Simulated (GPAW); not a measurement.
# Cost against accuracy in the optics of ZnS (Wurtzite-2H), part 2 of 2

Settings are changed, step by step, from a base run on ZnS (Wurtzite-2H). The cell comes from an older database entry, whose edges can differ from later determinations, mostly by under a per cent.

GPAW 26.7.0; DFT, LDA, plane-wave PAW (GPAW data sets), scalar-relativistic, RPA, optical limit.

So far, electronic dielectric constant ε∞, mean over x, y and z (by symmetry where fewer were run): step 3 (dielectric function, RPA) 5.96.

The database entry behind the starting cell differs from later determinations by our own check (about 0.4 % short), so it need not match the best structure at ambient conditions.

### 7. Scissors of 1.6 eV

File df.py:

```python
from gpaw.response.df import DielectricFunction

df = DielectricFunction('full.gpw', frequencies={'type': 'nonlinear', 'domega0': 0.03, 'omega2': 8},
                        ecut=50,
                        eta=0.15,
                        nbands=75,
                        eshift=1.6,
                        txt='df.txt')
for direction in ['x', 'z']:
    df.get_dielectric_function(xc='RPA', direction=direction, filename=f'df_{direction}.csv')
```

Run with:

```console
OMP_NUM_THREADS=1 python df.py
```

Numbers of over 12 decimals in the logs are rounded to 6 here.

What it wrote:

```text
Using integrator: PointIntegrator
NonLinearFrequencyDescriptor(from 0.000 to 55.235 eV, 478 points)
Nonperiodic BCs:  [False False False]
Using integrator: PointIntegrator
NonLinearFrequencyDescriptor(from 0.000 to 55.235 eV, 478 points)
Nonperiodic BCs:  [False False False]

Calculating chi0 body with:
    Ground state adapter containing:
    Number of spins: 1
    Number of kpoints: 405
    Number of irreducible kpoints: 50
    Number of completely occupied states: 18
    Number of partially occupied states: 18

    Linear response parametrization:
    q_c: [0.0, 0.0, 0.0]
[...]
Calculating chi0 optical extensions with:
    Ground state adapter containing:
    Number of spins: 1
    Number of kpoints: 405
    Number of irreducible kpoints: 50
    Number of completely occupied states: 18
    Number of partially occupied states: 18

    Linear response parametrization:
    Number of frequency points: 478
    Planewave cutoff: 50.0
    Number of bands: 75
    Number of planewaves: 67
    Broadening (eta): 0.15
Integrating chi0 head and wings.

Symmetries of q_c:
    Direct symmetries (Uq -> q): 6
    Indirect symmetries (TUq -> q): 6
In total 12 allowed symmetries.

50 groups of equivalent kpoints. 87.654321% reduction.

Integral kind: spectral function wings
```

The job ended after 25 s (1 thread of Arm Neoverse V2, shared host; peak memory 0.34 GiB).

This step gave:

- electronic dielectric constant ε∞, mean over x, y and z (by symmetry where fewer were run): 4.904
- main peak of Im epsilon, first axis: 7.143 eV

The Im ε, E ∥ x has structure finer than the step of the table below, so its rows give means over 0.5 eV, whole bins alone (the curve runs from 0 to 14.0 eV). Peaks (eV: height): base run 5.56: 10.1, 6.66: 8.49; scissors of 1.6 eV 7.15: 10.2, 8.27: 8.53.

The runs together, line E ∥ x. Table of Im ε, E ∥ x by photon energy; means over each step:

| photon energy (eV) | base run | scissors of 1.6 eV |
| --- | --- | --- |
| 0.5 | 0.0307 | 0.0114 |
| 1.0 | 0.0722 | 0.0238 |
| 1.5 | 0.177 | 0.0386 |
| 2.0 | 0.665 | 0.0582 |
| 2.5 | 0.798 | 0.0891 |
| 3.0 | 1.45 | 0.163 |
| 3.5 | 2.76 | 0.624 |
| 4.0 | 3.29 | 0.636 |
| 4.5 | 6.32 | 1.50 |
| 5.0 | 7.65 | 2.38 |
| 5.5 | 9.37 | 3.11 |
| 6.0 | 6.51 | 5.83 |
| 6.5 | 7.64 | 7.33 |
| 7.0 | 7.32 | 9.31 |
| 7.5 | 5.79 | 7.16 |
| 8.0 | 4.45 | 7.17 |
| 8.5 | 4.15 | 7.81 |
| 9.0 | 3.91 | 6.05 |
| 9.5 | 3.19 | 4.73 |
| 10.0 | 2.80 | 4.15 |
| 10.5 | 2.72 | 4.07 |
| 11.0 | 2.32 | 3.45 |
| 11.5 | 1.65 | 2.82 |
| 12.0 | 1.64 | 2.77 |
| 12.5 | 1.29 | 2.54 |
| 13.0 | 1.17 | 1.74 |
| 13.5 | 1.03 | 1.68 |

ε∞ goes from 5.96 to 4.90 and the main peak goes from 5.54 to 7.14 eV, at about the same cost with the bands' step included (this step alone took 25 s, against 25 s).

### 8. Scissors of 2 eV

Changes to df.py since step 7:

```diff
@@ -6,3 +6,3 @@
                         nbands=75,
-                        eshift=1.6,
+                        eshift=2.0,
                         txt='df.txt')
```

Run with:

```console
OMP_NUM_THREADS=1 python df.py
```

What it wrote:

```text
Using integrator: PointIntegrator
NonLinearFrequencyDescriptor(from 0.000 to 55.235 eV, 478 points)
Nonperiodic BCs:  [False False False]
Using integrator: PointIntegrator
NonLinearFrequencyDescriptor(from 0.000 to 55.235 eV, 478 points)
Nonperiodic BCs:  [False False False]

Calculating chi0 body with:
    Ground state adapter containing:
    Number of spins: 1
    Number of kpoints: 405
    Number of irreducible kpoints: 50
    Number of completely occupied states: 18
    Number of partially occupied states: 18

    Linear response parametrization:
    q_c: [0.0, 0.0, 0.0]
[...]
Calculating chi0 optical extensions with:
    Ground state adapter containing:
    Number of spins: 1
    Number of kpoints: 405
    Number of irreducible kpoints: 50
    Number of completely occupied states: 18
    Number of partially occupied states: 18

    Linear response parametrization:
    Number of frequency points: 478
    Planewave cutoff: 50.0
    Number of bands: 75
    Number of planewaves: 67
    Broadening (eta): 0.15
Integrating chi0 head and wings.

Symmetries of q_c:
    Direct symmetries (Uq -> q): 6
    Indirect symmetries (TUq -> q): 6
In total 12 allowed symmetries.

50 groups of equivalent kpoints. 87.654321% reduction.

Integral kind: spectral function wings
```

The job ended after 25 s (1 thread; peak memory 0.34 GiB).

This step gave:

| Item | Value |
| --- | --- |
| electronic dielectric constant ε∞, mean over x, y and z (by symmetry where fewer were run) | 4.714 |
| main peak of Im epsilon, first axis | 7.542 eV |

The Im ε, E ∥ x has structure finer than the step of the table below, so its rows give means over 0.5 eV, whole bins alone (the curve runs from 0 to 14.0 eV). Peaks (eV: height): base run 5.56: 10.1, 6.66: 8.49; scissors of 2 eV 7.55: 10.2, 8.70: 8.53.

The runs together, line E ∥ x. The Im ε, E ∥ x by photon energy; means over each step:

| photon energy (eV) | base run | scissors of 2 eV |
| --- | --- | --- |
| 0.5 | 0.0307 | 0.00945 |
| 1.0 | 0.0722 | 0.0196 |
| 1.5 | 0.177 | 0.0313 |
| 2.0 | 0.665 | 0.0461 |
| 2.5 | 0.798 | 0.0666 |
| 3.0 | 1.45 | 0.101 |
| 3.5 | 2.76 | 0.201 |
| 4.0 | 3.29 | 0.684 |
| 4.5 | 6.32 | 0.819 |
| 5.0 | 7.65 | 1.47 |
| 5.5 | 9.37 | 2.77 |
| 6.0 | 6.51 | 3.32 |
| 6.5 | 7.64 | 6.34 |
| 7.0 | 7.32 | 7.68 |
| 7.5 | 5.79 | 9.41 |
| 8.0 | 4.45 | 6.56 |
| 8.5 | 4.15 | 7.66 |
| 9.0 | 3.91 | 7.38 |
| 9.5 | 3.19 | 5.85 |
| 10.0 | 2.80 | 4.51 |
| 10.5 | 2.72 | 4.21 |
| 11.0 | 2.32 | 3.98 |
| 11.5 | 1.65 | 3.25 |
| 12.0 | 1.64 | 2.86 |
| 12.5 | 1.29 | 2.77 |
| 13.0 | 1.17 | 2.38 |
| 13.5 | 1.03 | 1.69 |

ε∞ goes from 5.96 to 4.71 and the main peak goes from 5.54 to 7.54 eV, at about the same cost with the bands' step included (this step alone took 25 s, against 25 s).

### 9. Cost and result

Times include the step that made the bands; memory is that of the last step alone.

Times are for 1 thread of Arm Neoverse V2, shared host. The runs compared:

| no. | run | electronic dielectric constant ε∞, mean over x, y and z (by symmetry where fewer were run) | main peak of Im epsilon, first axis (eV) | time | memory (GiB) |
| --- | --- | --- | --- | --- | --- |
| 1 | dielectric function, RPA | 5.956 | 5.543 | 5.4 min | 0.34 |
| 2 | scissors of 0.4 eV | 5.633 | 5.942 | 5.4 min | 0.34 |
| 3 | scissors of 0.8 eV | 5.357 | 6.342 | 5.4 min | 0.34 |
| 4 | scissors of 1.2 eV | 5.115 | 6.743 | 5.4 min | 0.34 |
| 5 | scissors of 1.6 eV | 4.904 | 7.143 | 5.4 min | 0.34 |
| 6 | scissors of 2 eV | 4.714 | 7.542 | 5.4 min | 0.34 |

### 10. Summary of results

```yaml
electronic_dielectric_constant_eps_infinity_mean_over_x_y_and_z_by_symmetry_where_fewer_were_run_rpa: 5.96
main_peak_of_im_epsilon_first_axis: 5.54 eV
```

**Reading.** ε∞ moves most in “scissors of 2 eV” (-21 %), “scissors of 1.6 eV” (-18 %) and “scissors of 1.2 eV” (-14 %). On the mesh the gap is 1.99 eV and the least direct gap 1.99 eV. Across the runs of step 9 the electronic dielectric constant ε∞, mean over x, y and z (by symmetry where fewer were run) runs from 4.71 (scissors of 2 eV) to 5.96 (dielectric function, RPA). Excitons and phonon-assisted transitions are missing; LDA gaps are as a rule too small, which pulls the onset down and ε∞ up. The sum runs over mesh points, so small or evenly spaced maxima can still be ripples of the mesh. In this version of GPAW the matrix elements of the optical limit are incomplete, which can lower ε − 1 by up to a tenth where first-row anions or d states rule, and shift it by more in d metals.

[Machine, clock and banner lines and Python warnings are left out of the logs.]

[Logs are printed without paths, hosts, clocks, repeated set-up lines and the standing remarks that a program may print on its own settings, such as how far it seeks lower states.]

[Hosts, paths, dates, database ids (printed as entryN), source tags and the programs' standing remarks are cut or masked in the printed files.]
